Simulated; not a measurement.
# H_i (bond centre, by I) in NaI (Fm-3m), charge +1

Aim: the structure, spin and electronic states of H_i (bond centre, by I) in NaI (Fm-3m) with charge +1. The model is a cell of 54 host atoms with 1 H put in.

Program: an electronic-structure code. Level of theory: plane-wave PAW DFT, PBEsol; relaxation and single points of a defect supercell at fixed charge in a uniform background. Results are calculated unless marked as measured.

## (1) Set-up

The cell holds 55 atoms: 27 Na, 27 I and 1 H. Its edges and angles: a = 13.582 Å, b = 13.582 Å, c = 13.582 Å, α = 60.0°, β = 60.0°, γ = 60.0°. It derives from NaI (space group Fm-3m). Nearest the centre at fractional (0.417, 0.583, 0.583): H55 at 0.00 Å, I28 at 1.59 Å, Na35 at 1.61 Å, Na51 at 3.58 Å, Na47 at 3.58 Å, Na29 at 3.58 Å, Na33 at 3.58 Å, I16 at 3.58 Å. The cell carries charge +1.

As a file:

```xyz
55
Lattice="0.0000 9.6039 9.6039 9.6039 0.0000 9.6039 9.6039 9.6039 0.0000" Properties=species:S:1:pos:R:3 pbc="T T T"
Na    0.0000    0.0000    0.0000
I     3.2013    3.2013    3.2013
Na    3.2013    3.2013    0.0000
I     6.4026    6.4026    3.2013
Na    6.4026    6.4026    0.0000
I     9.6039    9.6039    3.2013
Na    3.2013    0.0000    3.2013
I     6.4026    3.2013    6.4026
Na    6.4026    3.2013    3.2013
I     9.6039    6.4026    6.4026
Na    9.6039    6.4026    3.2013
I    12.8052    9.6039    6.4026
Na    6.4026    0.0000    6.4026
I     9.6039    3.2013    9.6039
Na    9.6039    3.2013    6.4026
I    12.8052    6.4026    9.6039
Na   12.8052    6.4026    6.4026
I    16.0065    9.6039    9.6039
Na    0.0000    3.2013    3.2013
I     3.2013    6.4026    6.4026
Na    3.2013    6.4026    3.2013
I     6.4026    9.6039    6.4026
Na    6.4026    9.6039    3.2013
I     9.6039   12.8052    6.4026
Na    3.2013    3.2013    6.4026
I     6.4026    6.4026    9.6039
Na    6.4026    6.4026    6.4026
I     9.6039    9.6039    9.6039
Na    9.6039    9.6039    6.4026
I    12.8052   12.8052    9.6039
Na    6.4026    3.2013    9.6039
I     9.6039    6.4026   12.8052
Na    9.6039    6.4026    9.6039
I    12.8052    9.6039   12.8052
Na   12.8052    9.6039    9.6039
I    16.0065   12.8052   12.8052
Na    0.0000    6.4026    6.4026
I     3.2013    9.6039    9.6039
Na    3.2013    9.6039    6.4026
I     6.4026   12.8052    9.6039
Na    6.4026   12.8052    6.4026
I     9.6039   16.0065    9.6039
Na    3.2013    6.4026    9.6039
I     6.4026    9.6039   12.8052
Na    6.4026    9.6039    9.6039
I     9.6039   12.8052   12.8052
Na    9.6039   12.8052    9.6039
I    12.8052   16.0065   12.8052
Na    6.4026    6.4026   12.8052
I     9.6039    9.6039   16.0065
Na    9.6039    9.6039   12.8052
I    12.8052   12.8052   16.0065
Na   12.8052   12.8052   12.8052
I    16.0065   16.0065   16.0065
H    11.1953    9.6039    9.6039
```

The host's dielectric constants go in as inputs: 3.48 for the electrons alone, 7.34 with the ions, from a response run on this crystal (DFPT, PBEsol) at that run's own cell.

The cell's shortest repeat is 13.6 Å.

## (2) Relaxing the atoms, PBEsol

Random displacements of about 0.05 Å break the site symmetry at the start, so that the relaxation can reach a distorted minimum if there is one. Forces are taken at one point at (¼, ¼, ¼). The cell holds 1 electron fewer than the neutral one, with a uniform background that keeps it neutral on the whole.

qp1.relax/input.yaml reads:

```yaml
crystal:
  lattice:
    - [0.0, 3.20130261, 3.20130261]
    - [3.20130261, 0.0, 3.20130261]
    - [3.20130261, 3.20130261, 0.0]
  atoms:
    - { symbol: Na, position: [0.0, 0.0, 0.0] }
    - { symbol: I, position: [0.5, 0.5, 0.5] }
  supercell: [3, 3, 3]
  defects:
    - { interstitial: { symbol: H, position: [0.41715, 0.58285, 0.58285] } }
total_charge: 1
basis:
  ecutwfc: 420
  xc_grid: 2
hamiltonian:
  xc: pbesol
  pseudopotentials: { kind: paw, paw: { folder: soft_1 }, xc_functional: pbe }
kpoints:
  mp_grid: { grid: [1, 1, 1], shift: [0.25, 0.25, 0.25] }
scf:
  occupations: { method: fixed }
  max_iter: 80
output:
  forces: true
  charged_corrections: { epsilon: 3.48, static_epsilon: 7.34 }
relax:
  f_tol: 0.02
  max_steps: 80
  random_displacement: { amplitude: 0.05, seed: 873 }
checkpoint:
  write: "../qp1.relax.run"
  compress: false
  write_wavefunctions: true
  write_every: 100000
```

Command:

```
dft run input.yaml --threads 4 --pin off --max-ram 15073MiB --backend cpu --events-out ev --progress --plain --runs-dir out
```

Numbers of over 12 decimals in the logs are rounded to 6 here.

Output:

```text
[... repeated set-up lines and file paths are left out, and long positions are rounded to six places ...]
Engine: dft, aarch64-unknown-linux-gnu
Pseudopotentials: kind: paw
Pseudopotential: Na, paw, valence charge 9, recommended cutoff 420 eV (normal), soft_1/Na.paw
Pseudopotential: I, paw, valence charge 17, recommended cutoff 420 eV (normal), soft_1/I.paw
Pseudopotential: H, paw, valence charge 1, recommended cutoff 420 eV (normal), soft_1/H.paw
Functional definition: PBEsol
  exchange = pbesol_x
  correlation = pbesol_c
Crystal: 55 atoms, lattice volume = 1771.634 Å³
Basis set: ecut = 420 eV, 34621 PW (Γ), exchange–correlation on 192×192×192 points (8 copies of the dense FFT grid, shifted against one another)
Bands: 422, of which v1, the nominal top of the filled ones, is band 351 counted from 1 (350 counted from 0)
Symmetry: 1 space group operations
k-points: 1
Non-local potential: Na, projectors of the file, l = 0: 3, l = 1: 2, l = 2: 1
Non-local potential: I, projectors of the file, l = 0: 2, l = 1: 2, l = 2: 2, l = 3: 1
Non-local potential: H, projectors of the file, l = 0: 2, l = 1: 1
PAW form: soft (Blöchl's): semilocal exchange-correlation on the pseudo side does not see the compensation charge
PAW frozen core: Na, regenerated for the run's functional, and the local potential with it (the file was generated under x = pbe(κ = 0.804, μ = 0.219515), c = pbe(β = 0.066725))
PAW frozen core: I, regenerated for the run's functional, and the local potential with it (the file was generated under x = pbe(κ = 0.804, μ = 0.219515), c = pbe(β = 0.066725))
PAW one-centre angular grid: Na, 110 points (default); XC on 64 Gauss nodes
PAW one-centre angular grid: I, 590 points (default); XC on 64 Gauss nodes
PAW one-centre angular grid: H, 110 points (default); XC on 64 Gauss nodes
Initial density: superposition of atomic densities (chi_scale 0.1, normalization cell, long waves kept (reshape's long-wave potential 0.02 eV rms))
Initial wavefunctions: pseudopotential atomic-orbital guess
Functional: x = pbesol(κ = 0.804, μ = 0.123457), c = pbesol(β = 0.046)
SCF iter   1: F=—  HF=-240640.220750 eV  |F-HF|=—  |Δ(HF+E_count)|=         —  Δρ=6.24e-2  dr2=6.48e1  ethr=3.10e-3  ⟨swp⟩=5.0  Hψ=1208  notcnv=0  defer=69
preconditioner: auto → Resta (q_TF=auto, 2.338 Å⁻¹)  ε∞=2.9  [insulator: Δε(μ)=2.465 eV  Ē_g=9.290 eV  n_scr=386 (ndim 8)  ℏωp=13.0 eV  f_vac=0.003  ε∞_Penn≈2.9]
SCF iter   2: F=—  HF=-240612.607476 eV  |F-HF|=—  |Δ(HF+E_count)|=    2.76e1  Δρ=2.09e-2  dr2=1.08e1  ethr=3.10e-3  ⟨swp⟩=3.0  Hψ=826  notcnv=0  defer=69
SCF iter   3: F=—  HF=-240608.118535 eV  |F-HF|=—  |Δ(HF+E_count)|=    4.49e0  Δρ=5.89e-3  dr2=9.88e-1  ethr=1.54e-3  ⟨swp⟩=3.0  Hψ=667  notcnv=0  defer=69
SCF iter   4: F=—  HF=-240607.804983 eV  |F-HF|=—  |Δ(HF+E_count)|=   3.14e-1  Δρ=1.15e-3  dr2=4.03e-2  ethr=1.41e-4  ⟨swp⟩=4.0  Hψ=560  notcnv=0  defer=69
SCF iter   5: F=—  HF=-240607.810965 eV  |F-HF|=—  |Δ(HF+E_count)|=   5.98e-3  Δρ=4.22e-4  dr2=3.57e-3  ethr=5.73e-6  ⟨swp⟩=3.0  Hψ=684  notcnv=0  defer=69
SCF iter   6: F=—  HF=-240607.809933 eV  |F-HF|=—  |Δ(HF+E_count)|=   1.03e-3  Δρ=1.09e-4  dr2=2.73e-4  ethr=5.08e-7  ⟨swp⟩=3.0  Hψ=775  notcnv=0  defer=69
SCF iter   7: F=—  HF=-240607.810267 eV  |F-HF|=—  |Δ(HF+E_count)|=   3.34e-4  Δρ=2.67e-5  dr2=1.59e-5  ethr=3.88e-8  ⟨swp⟩=2.0  Hψ=680  notcnv=0  defer=69
SCF iter   8: F=-240607.810287 eV  HF=-240607.810287 eV  |F-HF|=3.38e-7  |Δ(HF+E_count)|=   2.00e-5  Δρ=6.92e-6  dr2=1.10e-6  ethr=1.42e-9  ⟨swp⟩=4.0  Hψ=1447  notcnv=0
SCF 1 converged in 8 iterations: F = -240607.810287 eV  dr2 = 1.10e-6
  greatest PAW one-centre occupation: 0.999 electrons in one spin orbital (limit 2), on the Na atom at site 34 (counted from 0), in its partial waves of l = 0
relax step   1: F+E_penalty+E_count = -240607.81028724 eV  Δ(F+E_penalty+E_count) = +0.000e0 eV  max|allowed force component| = 2.751e0 eV/Å  Δτ_max = 0.0000 Å  (8 SCF iters, dr2 threshold 1.00e-5 eV, accepted)
[... the SCF cycles and remarks between the steps are left out from here to the last step ...]
relax step   2: F+E_penalty+E_count = -240608.63682903 eV  Δ(F+E_penalty+E_count) = -8.265e-1 eV  max|allowed force component| = 1.531e0 eV/Å  Δτ_max = 0.1983 Å  (5 SCF iters, dr2 threshold 1.00e-4 eV, accepted)
relax step   3: F+E_penalty+E_count = -240609.00315291 eV  Δ(F+E_penalty+E_count) = -3.663e-1 eV  max|allowed force component| = 4.625e-1 eV/Å  Δτ_max = 0.1993 Å  (5 SCF iters, dr2 threshold 1.00e-4 eV, accepted)
relax step   4: F+E_penalty+E_count = -240609.11672289 eV  Δ(F+E_penalty+E_count) = -1.136e-1 eV  max|allowed force component| = 1.448e-1 eV/Å  Δτ_max = 0.1641 Å  (5 SCF iters, dr2 threshold 1.95e-5 eV, accepted)
relax step   5: F+E_penalty+E_count = -240609.15520199 eV  Δ(F+E_penalty+E_count) = -3.848e-2 eV  max|allowed force component| = 1.290e-1 eV/Å  Δτ_max = 0.2000 Å  (6 SCF iters, dr2 threshold 1.91e-6 eV, accepted)
relax step   6: F+E_penalty+E_count = -240609.19841549 eV  Δ(F+E_penalty+E_count) = -4.321e-2 eV  max|allowed force component| = 4.328e-1 eV/Å  Δτ_max = 0.1955 Å  (6 SCF iters, dr2 threshold 1.63e-6 eV, accepted)
relax step   7: F+E_penalty+E_count = -240609.24875100 eV  Δ(F+E_penalty+E_count) = -5.034e-2 eV  max|allowed force component| = 4.214e-1 eV/Å  Δτ_max = 0.1957 Å  (4 SCF iters, dr2 threshold 1.00e-4 eV, accepted)
relax step   8: F+E_penalty+E_count = -240609.29912179 eV  Δ(F+E_penalty+E_count) = -5.037e-2 eV  max|allowed force component| = 2.698e-1 eV/Å  Δτ_max = 0.2000 Å  (4 SCF iters, dr2 threshold 1.00e-4 eV, accepted)
relax step   9: F+E_penalty+E_count = -240609.34978938 eV  Δ(F+E_penalty+E_count) = -5.067e-2 eV  max|allowed force component| = 1.403e-1 eV/Å  Δτ_max = 0.1953 Å  (5 SCF iters, dr2 threshold 2.98e-5 eV, accepted)
relax step  10: F+E_penalty+E_count = -240609.40590420 eV  Δ(F+E_penalty+E_count) = -5.611e-2 eV  max|allowed force component| = 1.491e-1 eV/Å  Δτ_max = 0.1950 Å  (5 SCF iters, dr2 threshold 5.33e-6 eV, accepted)
relax step  11: F+E_penalty+E_count = -240609.46609268 eV  Δ(F+E_penalty+E_count) = -6.019e-2 eV  max|allowed force component| = 1.661e-1 eV/Å  Δτ_max = 0.1950 Å  (5 SCF iters, dr2 threshold 6.01e-6 eV, accepted)
relax step  12: F+E_penalty+E_count = -240609.52800035 eV  Δ(F+E_penalty+E_count) = -6.191e-2 eV  max|allowed force component| = 1.404e-1 eV/Å  Δτ_max = 0.1934 Å  (5 SCF iters, dr2 threshold 2.76e-5 eV, accepted)
relax step  13: F+E_penalty+E_count = -240609.56364791 eV  Δ(F+E_penalty+E_count) = -3.565e-2 eV  max|allowed force component| = 1.996e-1 eV/Å  Δτ_max = 0.1991 Å  (5 SCF iters, dr2 threshold 1.41e-5 eV, accepted)
relax step  14: F+E_penalty+E_count = -240609.58291823 eV  Δ(F+E_penalty+E_count) = -1.927e-2 eV  max|allowed force component| = 7.864e-2 eV/Å  Δτ_max = 0.1237 Å  (5 SCF iters, dr2 threshold 2.85e-5 eV, accepted)
relax step  15: F+E_penalty+E_count = -240609.58518621 eV  Δ(F+E_penalty+E_count) = -2.268e-3 eV  max|allowed force component| = 2.543e-2 eV/Å  Δτ_max = 0.0380 Å  (6 SCF iters, dr2 threshold 9.60e-7 eV, accepted)
SCF iter   1: F=—  HF=-240609.591076 eV  |F-HF|=—  |Δ(HF+E_count)|=         —  Δρ=7.40e-4  dr2=6.58e-3  ethr=7.44e-6  ⟨swp⟩=6.0  Hψ=820  notcnv=0  defer=69
SCF iter   2: F=—  HF=-240609.588887 eV  |F-HF|=—  |Δ(HF+E_count)|=   2.19e-3  Δρ=3.81e-4  dr2=1.60e-3  ethr=9.38e-7  ⟨swp⟩=2.0  Hψ=652  notcnv=0  defer=69
SCF iter   3: F=—  HF=-240609.588173 eV  |F-HF|=—  |Δ(HF+E_count)|=   7.14e-4  Δρ=3.47e-5  dr2=2.85e-5  ethr=2.29e-7  ⟨swp⟩=2.0  Hψ=708  notcnv=0  defer=69
SCF iter   4: F=—  HF=-240609.586743 eV  |F-HF|=—  |Δ(HF+E_count)|=   1.43e-3  Δρ=1.16e-5  dr2=2.29e-6  ethr=4.07e-9  ⟨swp⟩=2.0  Hψ=682  notcnv=0  defer=69
SCF iter   5: F=—  HF=-240609.586743 eV  |F-HF|=—  |Δ(HF+E_count)|=   7.42e-7  Δρ=2.59e-6  dr2=2.71e-7  ethr=3.26e-10  ⟨swp⟩=2.0  Hψ=682  notcnv=0  defer=69
SCF iter   6: F=-240609.586743 eV  HF=-240609.586743 eV  |F-HF|=9.81e-9  |Δ(HF+E_count)|=   9.52e-9  Δρ=8.20e-7  dr2=1.62e-8  ethr=1.42e-11  ⟨swp⟩=4.0  Hψ=1450  notcnv=0
SCF 16 converged in 6 iterations: F = -240609.586743 eV  dr2 = 1.62e-8
relax step  16: F+E_penalty+E_count = -240609.58674329 eV  Δ(F+E_penalty+E_count) = -1.557e-3 eV  max|allowed force component| = 4.376e-3 eV/Å  Δτ_max = 0.0145 Å  (6 SCF iters, accepted)
NSCF: frozen V_eff on 1 k-points
the band table was solved once a step of the walk had ended and its energy, with any forces and stress, was formed, with the checks that follow a solve (1928 applications of the Hamiltonian). They found nothing against the state; [...]
SCF converged after 6 iterations
Free energy (F): -240609.586743 eV
Harris-Foulkes:  -240609.586743 eV  (|F-HF|=9.81e-9)
Internal energy: -240609.586743 eV  (E = F + TS)
E sigma→0 (E₀):  -240609.586743 eV
Fermi energy:    3.284237 eV
--- Per-component energies (eV) ---
  E_band       = -16381.909803
  E_kinetic    = 7382.423507
  E_local      = -98517.583738  (includes V_loc(G=0)·N_el)
  E_nonlocal   = 10731.925950
  E_hartree    = 39940.552167
  E_xc         = -3882.655637
  E_vxc        = -4273.689591  (∫ρ·V_xc dr)
  E_paw        = -134694.432866  (= ΣΔE_a)
  E_vpaw       = -11586.018801  (= ΣTr[D̂ρ^β])
  E_aug_tail   = -0.066743  (compensation charges beyond the density's cutoff)
  E_ewald      = -61582.353783
  E_core_change = 12.604401  (= ΣΔE_core)
  E_smearing   = -0.000000  (= −TS)
  E_closure    = 0.000000  (closes the sum)
  E_deformation_potential = 10.524636  (in the stress; not in F)
  Σ components = -240609.586743   (vs F -240609.586743, Δ=0.00e0)
--- Forces (eV/Å), atoms counted from 1 ---
  atom   1  Na    -0.00000122    -0.00001305    -0.00006273
  atom   2  I     -0.00029460     0.00262895    -0.00020918
  [... 9 atoms left out ...]
  atom  12  I     -0.00071183    -0.00033534     0.00049639
  [... 15 atoms left out ...]
  atom  28  I      0.00437554     0.00149329     0.00434003
  atom  29  Na     0.00083417     0.00011886    -0.00048884
  atom  30  I     -0.00027589    -0.00077792     0.00021697
  [... 2 atoms left out ...]
  atom  33  Na    -0.00048314    -0.00174830    -0.00052679
  atom  34  I     -0.00188903    -0.00227214    -0.00190564
  atom  35  Na    -0.00168179     0.00008795     0.00096675
  [... 11 atoms left out ...]
  atom  47  Na    -0.00024737     0.00192570    -0.00032539
  [... 3 atoms left out ...]
  atom  51  Na     0.00065884     0.00003779    -0.00139035
  [... 3 atoms left out ...]
  atom  55  H      0.00095738     0.00008098     0.00077762
  max |Σ_I F_I| component: 3.19e-5 eV/Å
--- Charged-cell corrections in eV (Makov–Payne, q = +1.000 e, ε = 7.340) ---
  F (periodic)     = -240609.586743  (uncorrected; the corrections below are reported, never added to it)
  E_corr1          = +0.234139  (monopole, q²α_M/2εL)
  F Makov-Payne    = -240609.352604  (F + E_corr1; no measured alignment; for a localised charge, not one spread in a band: unchecked)
  no potential alignment in this run, which stands beside a crystal: run the host's input off dft write-host-input, and read the two finished runs by dft place-levels (neither reads a slab, a wire or a sheet, whose cell leaves a vacuum)
--- Band table (eV) ---
  k-point 0: bands = ["-46.9705", "-46.9705", "-46.9436", "-46.9436", [... 414 left out ...] "11.1763", "11.1946", "11.2062", "11.2295"]
--- Relaxed structure (16 steps of the walk, 16 accepted, 0 SCFs on fresh bases) ---
  F+E_penalty+E_count = -240609.58674329 eV   max|allowed force component| = 4.376e-3 eV/Å
  atoms:
    - { symbol: Na, position: [-0.001869, 0.002655, 0.001790] }
    - { symbol: I, position: [0.163620, 0.164403, 0.167286] }
    [... 9 atoms left out ...]
    - { symbol: I, position: [0.160162, 0.493410, 0.839316] }
    [... 15 atoms left out ...]
    - { symbol: I, position: [0.498774, 0.522626, 0.502435] }
    - { symbol: Na, position: [0.323661, 0.326382, 0.676027] }
    - { symbol: I, position: [0.494433, 0.500566, 0.835148] }
    [... 2 atoms left out ...]
    - { symbol: Na, position: [0.325770, 0.673745, 0.329424] }
    - { symbol: I, position: [0.497269, 0.807705, 0.500934] }
    - { symbol: Na, position: [0.300961, 0.665625, 0.698715] }
    [... 11 atoms left out ...]
    - { symbol: Na, position: [0.670757, 0.328615, 0.674404] }
    [... 3 atoms left out ...]
    - { symbol: Na, position: [0.695032, 0.665627, 0.304646] }
    [... 3 atoms left out ...]
    - { symbol: H, position: [0.498017, 0.665155, 0.501675] }
```

Wall time 8.2 min (4 threads of Arm Neoverse V1, shared host); peak memory 4 GiB; 32 min of CPU time.

Step by step:

| step | energy less that of the first step (eV) | largest force component (eV/Å) |
| --- | --- | --- |
| 1 | 0.0000 | 2.7507 |
| 2 | -0.8265 | 1.5313 |
| 3 | -1.1929 | 0.4625 |
| 4 | -1.3064 | 0.1448 |
| 5 | -1.3449 | 0.1290 |
| 6 | -1.3881 | 0.4328 |
| 7 | -1.4385 | 0.4214 |
| 8 | -1.4888 | 0.2698 |
| 9 | -1.5395 | 0.1403 |
| 10 | -1.5956 | 0.1491 |
| 11 | -1.6558 | 0.1661 |
| 12 | -1.7177 | 0.1404 |
| 13 | -1.7534 | 0.1996 |
| 14 | -1.7726 | 0.0786 |
| 15 | -1.7749 | 0.0254 |
| 16 | -1.7765 | 0.0044 |

The atoms that moved most (Å, from the sites as typed, ahead of the random displacement, the mean shift of all atoms taken out):

| atom | dx | dy | dz | length |
| --- | --- | --- | --- | --- |
| H55 | 0.005 | 0.000 | 1.567 | 1.567 |
| Na35 | 0.292 | 0.000 | -0.321 | 0.434 |
| Na51 | -0.291 | 0.000 | 0.263 | 0.392 |
| I34 | -0.243 | -0.014 | -0.272 | 0.365 |
| I28 | 0.235 | 0.015 | 0.206 | 0.313 |
| Na29 | 0.017 | 0.000 | -0.159 | 0.160 |
| Na23 | 0.134 | 0.000 | -0.044 | 0.141 |
| Na45 | -0.131 | 0.000 | -0.012 | 0.131 |

The largest force component ends at 0.0044 eV/Å, within the tolerance of 0.02 eV/Å. The energy fell by 1.78 eV, counted from the randomly displaced start.

Neighbours of H55 at the end:

| atom | distance (Å) |
| --- | --- |
| I28 | 1.926 |
| I34 | 1.926 |
| Na51 | 2.676 |
| Na35 | 2.676 |
| I46 | 3.909 |
| I30 | 3.909 |
| I16 | 3.909 |
| I32 | 3.909 |

Among the atoms that came to bonding distance: I34–H55 1.93 Å (from 3.58).

(Continued in part 2 of 2.)

[Logs are printed without paths, hosts, clocks, repeated set-up lines and the standing remarks that a program may print on its own settings, such as how far it seeks lower states.]

[Hosts, paths, dates, database ids (printed as entryN), source tags and the programs' standing remarks are cut or masked in the printed files.]

[A defect's name tells the site on which it was built; relaxed atoms can leave that site.]

[For some hosts the program warned that the k-mesh of the response run may be too coarse for force constants and the static dielectric constant; such warnings are not shown here.]
